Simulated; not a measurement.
# Screened interactions in CrOCl (Pmmn), part 2 of 3

How strongly is the local Coulomb interaction screened in CrOCl (Pmmn)?

Non-magnetic LDA, then constrained RPA, plane waves, PAW.

So far: The structure; LDA bands and orbital weights.

## Step 3: Constrained RPA: Cr t2g, bands v3 to c3, 6×4×2 mesh, medium accuracy

Constrained RPA screens the interaction with every transition except those inside the target bands, which a later many-body model would treat itself.

This step: constrained RPA on LDA, plane waves, PAW.

input.yaml

```yaml
crystal:
  lattice:
    - [0.0, 2.2557241, -2.2557241]
    - [-3.86656054, 0.0, 0.0]
    - [0.0, 5.6232387, 5.6232387]
  atoms:
    - { symbol: Cr, position: [0.0, 0.0, 0.10604032] }
    - { symbol: Cr, position: [0.5, 0.5, 0.89395968] }
    - { symbol: Cl, position: [0.0, 0.5, 0.68142194] }
    - { symbol: Cl, position: [0.5, 0.0, 0.31857806] }
    - { symbol: O, position: [0.5, 0.0, 0.9478179] }
    - { symbol: O, position: [0.0, 0.5, 0.0521821] }
kpoints:
  mp_grid: { grid: [12, 8, 4] }
hamiltonian:
  xc: lda
scf:
  occupations: { method: gaussian, width: 0.08 }
  n_extra_bands: 24
  max_iter: 150
  lower_state_search: "off"
output:
  crpa:
    kmesh: [6, 4, 2]
    target_bands: [v3, c3]
    projections: [{ species: Cr, l: d, shell: 3, orbitals: [dxz, dyz, dxy] }]
  local_orbitals:
    kmesh: [12, 8, 4]
    orbitals: [{ species: Cr, l: d, shell: 3, orbitals: [dxz, dyz, dxy] }]
    window: { bands: [v3, c3] }
    seedname: lo
```

Launch:

```
dft run input.yaml --threads 4 --pin off --max-ram 14745MiB --backend cpu --events-out ev --progress --plain --runs-dir out
```

Numbers of over 12 decimals in the logs are rounded to 6 here.

The log of the run:

```text
[...]
Crystal: 6 atoms, lattice volume = 98.091 Å³
Basis set: ecut = 420 eV, 1949 PW (Γ)
Bands: 51, of which v1, the nominal top of the filled ones, is band 27 counted from 1 (26 counted from 0)
Symmetry: 8 space group operations
[...]
k-points: 105 of 384
[...]
SCF iter   1: F=—  HF=-9846.358392 eV  |F-HF|=—  |Δ(HF+E_count)|=         —  Δρ=1.14e-2  dr2=1.96e-1  ethr=1.77e-3  ⟨swp⟩=5.6  Hψ=22955  notcnv=0  defer=861
[...]
SCF iter  10: F=-9846.317262 eV  HF=-9846.317262 eV  |F-HF|=4.67e-8  |Δ(HF+E_count)|=   6.30e-8  Δρ=7.56e-6  dr2=5.41e-8  ethr=1.85e-10  ⟨swp⟩=9.5  Hψ=25345  notcnv=0
SCF 1 converged in 10 iterations: F = -9846.317262 eV  dr2 = 5.41e-8
[...]
NSCF: frozen V_eff on 109 k-points
[...]
cRPA screening: q 1/48
cRPA screening: q 2/48
cRPA screening: q 3/48
cRPA screening: q 5/48 (q-point 4)
cRPA screening: q 7/48 (q-point 5)
cRPA screening: q 8/48 (q-point 6)
cRPA screening: q 9/48
cRPA screening: q 11/48 (q-point 10)
cRPA screening: q 13/48 (q-point 11)
cRPA screening: q 15/48 (q-point 12)
cRPA screening: q 17/48 (q-point 13)
cRPA screening: q 19/48 (q-point 14)
cRPA screening: q 21/48 (q-point 15)
cRPA screening: q 23/48 (q-point 16)
cRPA screening: q 25/48 (q-point 17)
cRPA screening: q 27/48 (q-point 18)
cRPA screening: q 29/48 (q-point 19)
cRPA screening: q 31/48 (q-point 20)
cRPA screening: q 33/48 (q-point 21)
cRPA screening: q 35/48 (q-point 22)
cRPA screening: q 37/48 (q-point 23)
cRPA screening: q 39/48 (q-point 24)
cRPA screening: q 41/48 (q-point 25)
cRPA screening: q 42/48 (q-point 26)
cRPA screening: q 43/48 (q-point 27)
cRPA screening: q 45/48 (q-point 28)
cRPA screening: q 47/48 (q-point 29)
cRPA screening: q 48/48 (q-point 30)
SCF converged after 10 iterations
Free energy (F): -9846.317262 eV
[...]
Internal energy: -9846.267824 eV  (E = F + TS)
E sigma→0 (E₀):  -9846.292543 eV
Entropy (-TS):   -0.049438 eV (-8.240 meV/atom)
Fermi energy:    6.939330 eV
[...]
--- Band table (eV; the first three rows and the last of 105) ---
  k-point 0: bands = [... 23 lower, 4.3127, 5.9606, 6.4465, 6.4975, 6.8913, 7.3064, 7.6242, 8.1299, ... 20 higher]
  k-point 1: bands = [... 23 lower, 4.2746, 5.9607, 6.4502, 6.5066, 6.8913, 7.2659, 7.6617, 8.0955, ... 20 higher]
  k-point 2: bands = [... 23 lower, 4.2306, 5.9607, 6.4534, 6.5154, 6.8912, 7.2318, 7.6927, 8.0704, ... 20 higher]
  k-point 104: bands = [... 23 lower, 3.5167, 6.7128, 6.7128, 6.9914, 6.9914, 7.2967, 7.2967, 8.7150, ... 20 higher]
--- cRPA (band scheme, projected local orbitals): target bands 25..30 (1-based), 6 Wannier function(s), 6×4×2 mesh, 60 bands' worth read of 65 solved, ecut_chi 136.0 eV, v(q+G=0) probe_charge, pair densities all_electron ---
  χ-basis size per q: N_G = 336..378
  window electrons = 6.0000, filled by tetrahedron_uncorrected; constrained ε̄⁻¹(q = 0, 0) head = 0.170459; min gauge Gram eig = 0.6363
  Kanamori averages over each shell's own Wannier functions (sites counted from 0, functions from 1):
  Each shell's averages of U are screened by what lies outside the whole window alone: parameters of one model of all the shells.
    Site 0, 3D, 3 of 5 d orbitals (Wannier functions 1, 2, 3; wannier90's mr 2, 3, 5):
      screened: U = 2.9149 eV, U' = 2.0259 eV, J = 0.4240 eV
      screened, to within: U = 9.7e-3 eV, U' = 9.7e-3 eV, J = 1.6e-3 eV
      bare: V = 16.8553 eV, V' = 15.6272 eV, J = 0.5954 eV
    Site 1, 3D, 3 of 5 d orbitals (Wannier functions 4, 5, 6; wannier90's mr 2, 3, 5):
      screened: U = 2.9149 eV, U' = 2.0259 eV, J = 0.4240 eV
      screened, to within: U = 9.7e-3 eV, U' = 9.7e-3 eV, J = 1.6e-3 eV
      bare: V = 16.8553 eV, V' = 15.6272 eV, J = 0.5954 eV
  Hermiticity witness max|P − P†| over intra, direct and exchange elements: 2.66e-14 eV (screened), 3.84e-17 eV (bare)
  Reality witness max|Im| over intra, direct and exchange elements: 1.40e-8 eV (screened), 4.08e-12 eV (bare)
```

Wall time 6.6 min (4 threads of Arm Neoverse V1, shared host); peak memory 0.7 GiB; 26 min of CPU time.

Numbers from this step:

```yaml
u: 2.915 eV
u_prime_inter_orbital: 2.026 eV
j: 0.4240 eV
bare_v: 16.86 eV
bare_j: 0.5954 eV
stated_bound_on_u: 0.009653 eV
u_over_bare_v: 0.1729
electrons_in_the_window: 6.000
head_of_the_constrained_inverse_dielectric_matrix: 0.1705
least_eigenvalue_of_the_projection_s_overlap: 0.6363
target_functions: 6
bands_in_the_sums: 60
r_m_s_miss_of_the_model_bands: 0.001729 eV
width_of_the_target_bands: 1.732 eV
weight_of_the_projected_orbitals_in_the_window: 0.8585
```

On the Cr t2g shell, screening brings the on-site interaction from 16.9 eV down to U = 2.91 eV.

Kanamori averages over each shell's functions. Crpa shells, by row:

| site | element | shell | orbitals | U (eV) | U' (eV) | J (eV) | bare V (eV) | bare V' (eV) | bare J (eV) | bound on U (eV) |
| --- | --- | --- | --- | --- | --- | --- | --- | --- | --- | --- |
| 1 | Cr | 3D | 3 | 2.915 | 2.026 | 0.424 | 16.86 | 15.63 | 0.5954 | 0.009653 |
| 2 | Cr | 3D | 3 | 2.915 | 2.026 | 0.424 | 16.86 | 15.63 | 0.5954 | 0.009653 |

Density-density elements U_iijj, eV. U matrix, by row:

| orbital | Cr1 dxz | Cr1 dyz | Cr1 dxy | Cr2 dxz | Cr2 dyz | Cr2 dxy |
| --- | --- | --- | --- | --- | --- | --- |
| Cr1 dxz | 2.896 | 2.034 | 2.01 | 0.326 | 0.33 | 0.33 |
| Cr1 dyz | 2.034 | 2.953 | 2.034 | 0.33 | 0.333 | 0.333 |
| Cr1 dxy | 2.01 | 2.034 | 2.896 | 0.33 | 0.333 | 0.332 |
| Cr2 dxz | 0.326 | 0.33 | 0.33 | 2.896 | 2.034 | 2.01 |
| Cr2 dyz | 0.33 | 0.333 | 0.333 | 2.034 | 2.953 | 2.034 |
| Cr2 dxy | 0.33 | 0.333 | 0.332 | 2.01 | 2.034 | 2.896 |

Exchange elements U_ijji, eV. J matrix, by row:

| orbital | Cr1 dxz | Cr1 dyz | Cr1 dxy | Cr2 dxz | Cr2 dyz | Cr2 dxy |
| --- | --- | --- | --- | --- | --- | --- |
| Cr1 dxz | - | 0.424 | 0.423 | 0 | 0 | 0 |
| Cr1 dyz | 0.424 | - | 0.424 | 0 | 0 | 0 |
| Cr1 dxy | 0.423 | 0.424 | - | 0 | 0 | 0 |
| Cr2 dxz | 0 | 0 | 0 | - | 0.424 | 0.423 |
| Cr2 dyz | 0 | 0 | 0 | 0.424 | - | 0.424 |
| Cr2 dxy | 0 | 0 | 0 | 0.423 | 0.424 | - |

Projected local orbitals of the target window. The electronic bands at the labelled points (eV, zero at the Fermi level; # counts the bands kept):

| point | #1 | #2 | #3 | #4 | #5 | #6 |
| --- | --- | --- | --- | --- | --- | --- |
| Γ | -0.98 | -0.49 | -0.44 | -0.05 | 0.37 | 0.68 |
| halfway | -0.55 | -0.09 | -0.01 | 0.01 | 0.16 | 0.46 |
| X | -0.17 | -0.17 | 0.00 | 0.00 | 0.02 | 0.02 |
| halfway | -0.46 | -0.46 | 0.03 | 0.03 | 0.15 | 0.15 |
| S | -0.21 | -0.21 | 0.03 | 0.03 | 0.40 | 0.40 |
| halfway | -0.27 | -0.27 | 0.07 | 0.07 | 0.37 | 0.37 |
| Y | -0.64 | -0.64 | 0.11 | 0.11 | 0.46 | 0.46 |
| halfway | -0.52 | -0.47 | -0.38 | 0.06 | 0.14 | 0.25 |
| Γ | -0.98 | -0.49 | -0.44 | -0.05 | 0.37 | 0.68 |
| halfway | -0.98 | -0.49 | -0.43 | -0.05 | 0.33 | 0.72 |
| Z | -0.98 | -0.49 | -0.42 | -0.05 | 0.29 | 0.75 |
| halfway | -0.58 | -0.08 | -0.08 | 0.08 | 0.14 | 0.49 |
| U | -0.15 | -0.15 | -0.01 | -0.01 | 0.00 | 0.00 |
| halfway | -0.46 | -0.46 | 0.04 | 0.04 | 0.12 | 0.12 |
| R | -0.23 | -0.23 | 0.05 | 0.05 | 0.36 | 0.36 |
| halfway | -0.31 | -0.31 | 0.20 | 0.20 | 0.38 | 0.38 |
| T | -0.67 | -0.67 | 0.11 | 0.11 | 0.43 | 0.43 |
| halfway | -0.52 | -0.46 | -0.38 | 0.06 | 0.07 | 0.30 |
| Z | -0.98 | -0.49 | -0.42 | -0.05 | 0.29 | 0.75 |
| jump to X | -0.17 | -0.17 | 0.00 | 0.00 | 0.02 | 0.02 |
| halfway | -0.16 | -0.16 | -0.01 | -0.01 | 0.01 | 0.01 |
| U | -0.15 | -0.15 | -0.01 | -0.01 | 0.00 | 0.00 |
| jump to Y | -0.64 | -0.64 | 0.11 | 0.11 | 0.46 | 0.46 |
| halfway | -0.65 | -0.65 | 0.11 | 0.11 | 0.44 | 0.44 |
| T | -0.67 | -0.67 | 0.11 | 0.11 | 0.43 | 0.43 |
| jump to S | -0.21 | -0.21 | 0.03 | 0.03 | 0.40 | 0.40 |

The same for Kohn-Sham, solved directly:

| point | #1 | #2 | #3 | #4 | #5 | #6 |
| --- | --- | --- | --- | --- | --- | --- |
| Γ | -0.98 | -0.49 | -0.44 | -0.05 | 0.37 | 0.68 |
| X | -0.17 | -0.17 | 0.00 | 0.00 | 0.02 | 0.02 |
| S | -0.21 | -0.21 | 0.03 | 0.03 | 0.40 | 0.40 |
| Y | -0.64 | -0.64 | 0.11 | 0.11 | 0.46 | 0.46 |
| Γ | -0.98 | -0.49 | -0.44 | -0.05 | 0.37 | 0.68 |
| Z | -0.98 | -0.49 | -0.42 | -0.05 | 0.29 | 0.75 |
| U | -0.15 | -0.15 | -0.01 | -0.01 | 0.00 | 0.00 |
| R | -0.23 | -0.23 | 0.05 | 0.05 | 0.36 | 0.36 |
| T | -0.67 | -0.67 | 0.11 | 0.11 | 0.43 | 0.43 |
| Z | -0.98 | -0.49 | -0.42 | -0.05 | 0.29 | 0.75 |
| X | -0.17 | -0.17 | 0.00 | 0.00 | 0.02 | 0.02 |
| U | -0.15 | -0.15 | -0.01 | -0.01 | 0.00 | 0.00 |
| Y | -0.64 | -0.64 | 0.11 | 0.11 | 0.46 | 0.46 |
| T | -0.67 | -0.67 | 0.11 | 0.11 | 0.43 | 0.43 |

The first set of electronic bands as a text plot (rows in eV):

```
    0.7 |                       ****                     *
    0.6 |**                    *    *
    0.6 |
    0.5 |  *               *         *                  *
    0.4 |           *   *****                    *****      ***
    0.4 |** *      * ***       **     *      ****     *        **
    0.3 |    *              ***  ***                 * * *
    0.2 |  *      *                 *  *    *   *
    0.1 |        *    *   *****      **    *   * ****** *   ***
    0.1 |   *** * **** *** * *       ***  *****       **       **
    0.0 |   ******            *        ****          *  * **
   -0.1 |****               *  *********                 *
   -0.1 |    ***                    *  **                 **
   -0.2 |           **                   *   ***      *        **
   -0.3 | *  *  *  *  ***          *   *        *
   -0.4 |*        *          **             *    *      *
   -0.4 |*  *    *           * ****   *   **      *    * *
   -0.5 |                *   ******                   ****
   -0.6 |                   *        *                *
   -0.7 |  *              **                       ***      ***
   -0.7 |                     *
   -0.8 |                           *
   -0.9 | *                        *                    *
   -0.9 |*                     ****                      *
         Γ     X    S     Y    Γ  Z     U    R      T   Z|U|YT|SR
```

Onsite levels, by row:

| orbital | level less Fermi level (eV) |
| --- | --- |
| Cr1 dxz | -0.0246 |
| Cr1 dyz | -0.0894 |
| Cr1 dxy | -0.0246 |
| Cr2 dxz | -0.0246 |
| Cr2 dyz | -0.0894 |
| Cr2 dxy | -0.0246 |

Largest distinct elements between sites. Hoppings, by row:

| from | to | cell | distance (Å) | t (eV) |
| --- | --- | --- | --- | --- |
| Cr2 dyz | Cr2 dyz | -1 0 0 | 3.19 | -0.1143 |
| Cr2 dxy | Cr2 dxz | -1 0 0 | 3.19 | 0.1063 |
| Cr2 dxy | Cr2 dxz | 1 0 0 | 3.19 | 0.0895 |
| Cr2 dxz | Cr2 dxy | 0 1 0 | 3.867 | 0.0846 |
| Cr1 dxz | Cr2 dxz | 0 -1 -1 | 3.021 | -0.0756 |
| Cr2 dyz | Cr1 dxz | 0 0 1 | 3.021 | -0.0725 |
| Cr1 dxz | Cr2 dxy | -1 -1 -1 | 3.021 | 0.062 |
| Cr1 dyz | Cr1 dyz | 2 0 0 | 6.38 | -0.0531 |
| Cr2 dxz | Cr2 dxz | 0 1 0 | 3.867 | -0.0467 |
| Cr1 dyz | Cr2 dxy | 0 0 -1 | 3.021 | -0.0431 |
| Cr1 dxy | Cr1 dxy | 0 -2 0 | 7.733 | 0.0371 |
| Cr1 dxy | Cr1 dxy | -1 0 0 | 3.19 | 0.0318 |

## Step 4: Constrained RPA: Cr d, bands v3 to c7, 6×4×2 mesh, medium accuracy

input.yaml, the sections that differ from step 3:

```yaml
output:
  crpa:
    kmesh: [6, 4, 2]
    target_bands: [v3, c7]
    projections: [{ species: Cr, l: d, shell: 3 }]
  local_orbitals:
    kmesh: [12, 8, 4]
    orbitals: [{ species: Cr, l: d, shell: 3 }]
    window: { bands: [v3, c7] }
    seedname: lo
# crystal, kpoints, hamiltonian, scf: as in step 3
```

The log of the run:

```text
[...]
Crystal: 6 atoms, lattice volume = 98.091 Å³
Basis set: ecut = 420 eV, 1949 PW (Γ)
Bands: 51, of which v1, the nominal top of the filled ones, is band 27 counted from 1 (26 counted from 0)
Symmetry: 8 space group operations
[...]
k-points: 105 of 384
[...]
SCF iter   1: F=—  HF=-9846.358392 eV  |F-HF|=—  |Δ(HF+E_count)|=         —  Δρ=1.14e-2  dr2=1.96e-1  ethr=1.77e-3  ⟨swp⟩=5.6  Hψ=22955  notcnv=0  defer=861
[...]
SCF iter  10: F=-9846.317262 eV  HF=-9846.317262 eV  |F-HF|=4.67e-8  |Δ(HF+E_count)|=   6.30e-8  Δρ=7.56e-6  dr2=5.41e-8  ethr=1.85e-10  ⟨swp⟩=9.5  Hψ=25345  notcnv=0
SCF 1 converged in 10 iterations: F = -9846.317262 eV  dr2 = 5.41e-8
[...]
cRPA screening: q 1/48
cRPA screening: q 2/48
cRPA screening: q 3/48
cRPA screening: q 5/48 (q-point 4)
cRPA screening: q 7/48 (q-point 5)
cRPA screening: q 8/48 (q-point 6)
cRPA screening: q 9/48
cRPA screening: q 11/48 (q-point 10)
cRPA screening: q 13/48 (q-point 11)
cRPA screening: q 15/48 (q-point 12)
cRPA screening: q 17/48 (q-point 13)
cRPA screening: q 19/48 (q-point 14)
[...]
cRPA screening: q 43/48 (q-point 27)
cRPA screening: q 45/48 (q-point 28)
cRPA screening: q 47/48 (q-point 29)
cRPA screening: q 48/48 (q-point 30)
SCF converged after 10 iterations
Free energy (F): -9846.317262 eV
[...]
Internal energy: -9846.267824 eV  (E = F + TS)
E sigma→0 (E₀):  -9846.292543 eV
Entropy (-TS):   -0.049438 eV (-8.240 meV/atom)
Fermi energy:    6.939330 eV
[...]
--- Band table (eV; the first three rows and the last of 105) ---
  k-point 0: bands = [... 23 lower, 4.3127, 5.9606, 6.4465, 6.4975, 6.8913, 7.3064, 7.6242, 8.1299, ... 20 higher]
  k-point 1: bands = [... 23 lower, 4.2746, 5.9607, 6.4502, 6.5066, 6.8913, 7.2659, 7.6617, 8.0955, ... 20 higher]
  k-point 2: bands = [... 23 lower, 4.2306, 5.9607, 6.4534, 6.5154, 6.8912, 7.2318, 7.6927, 8.0704, ... 20 higher]
  k-point 104: bands = [... 23 lower, 3.5167, 6.7128, 6.7128, 6.9914, 6.9914, 7.2967, 7.2967, 8.7150, ... 20 higher]
[...]
χ-basis size per q: N_G = 336..378
[...]
Site 0, 3D, 5 of 5 d orbitals (Wannier functions 1, 2, 3, 4, 5; wannier90's mr 1, 2, 3, 4, 5):
      screened: U = 4.1292 eV, U' = 3.2232 eV, J = 0.4380 eV
      screened, to within: U = 8.0e-3 eV, U' = 8.0e-3 eV, J = 5.6e-4 eV
      bare: V = 17.3608 eV, V' = 16.1390 eV, J = 0.5683 eV
[...]
screened: U = 4.1292 eV, U' = 3.2232 eV, J = 0.4380 eV
      screened, to within: U = 8.0e-3 eV, U' = 8.0e-3 eV, J = 5.6e-4 eV
      bare: V = 17.3608 eV, V' = 16.1390 eV, J = 0.5683 eV
[...]
```

Wall time 16 min (4 threads); peak memory 0.86 GiB.

Numbers from this step:

```yaml
u: 4.129 eV
u_prime_inter_orbital: 3.223 eV
j: 0.4380 eV
bare_v: 17.36 eV
bare_j: 0.5683 eV
stated_bound_on_u: 0.007978 eV
u_over_bare_v: 0.2378
electrons_in_the_window: 6.000
head_of_the_constrained_inverse_dielectric_matrix: 0.2562
least_eigenvalue_of_the_projection_s_overlap: 0.5932
target_functions: 10
bands_in_the_sums: 68
r_m_s_miss_of_the_model_bands: 1.76e-4 eV
width_of_the_target_bands: 3.604 eV
weight_of_the_projected_orbitals_in_the_window: 0.7789
```

On the Cr d shell, screening brings the on-site interaction from 17.4 eV down to U = 4.13 eV.

Kanamori averages over each shell's functions. Crpa shells, by row:

| site | element | shell | orbitals | U (eV) | U' (eV) | J (eV) | bare V (eV) | bare V' (eV) | bare J (eV) | bound on U (eV) |
| --- | --- | --- | --- | --- | --- | --- | --- | --- | --- | --- |
| 1 | Cr | 3D | 5 | 4.129 | 3.223 | 0.438 | 17.36 | 16.14 | 0.5683 | 0.007978 |
| 2 | Cr | 3D | 5 | 4.129 | 3.223 | 0.438 | 17.36 | 16.14 | 0.5683 | 0.007978 |

(Continued in part 3 of 3.)

[Paths, hosts, dates, memory and timing lines, banners, echoed tables and standing remarks are left out of the program output.]

[Logs are printed without paths, hosts, clocks, repeated set-up lines and the standing remarks that a program may print on its own settings, such as how far it seeks lower states.]

[Runs of the session that timed out or met a known fault of the program may be left out.]

[Hosts, paths, dates, database ids (printed as entryN), source tags and the programs' standing remarks are cut or masked in the printed files.]
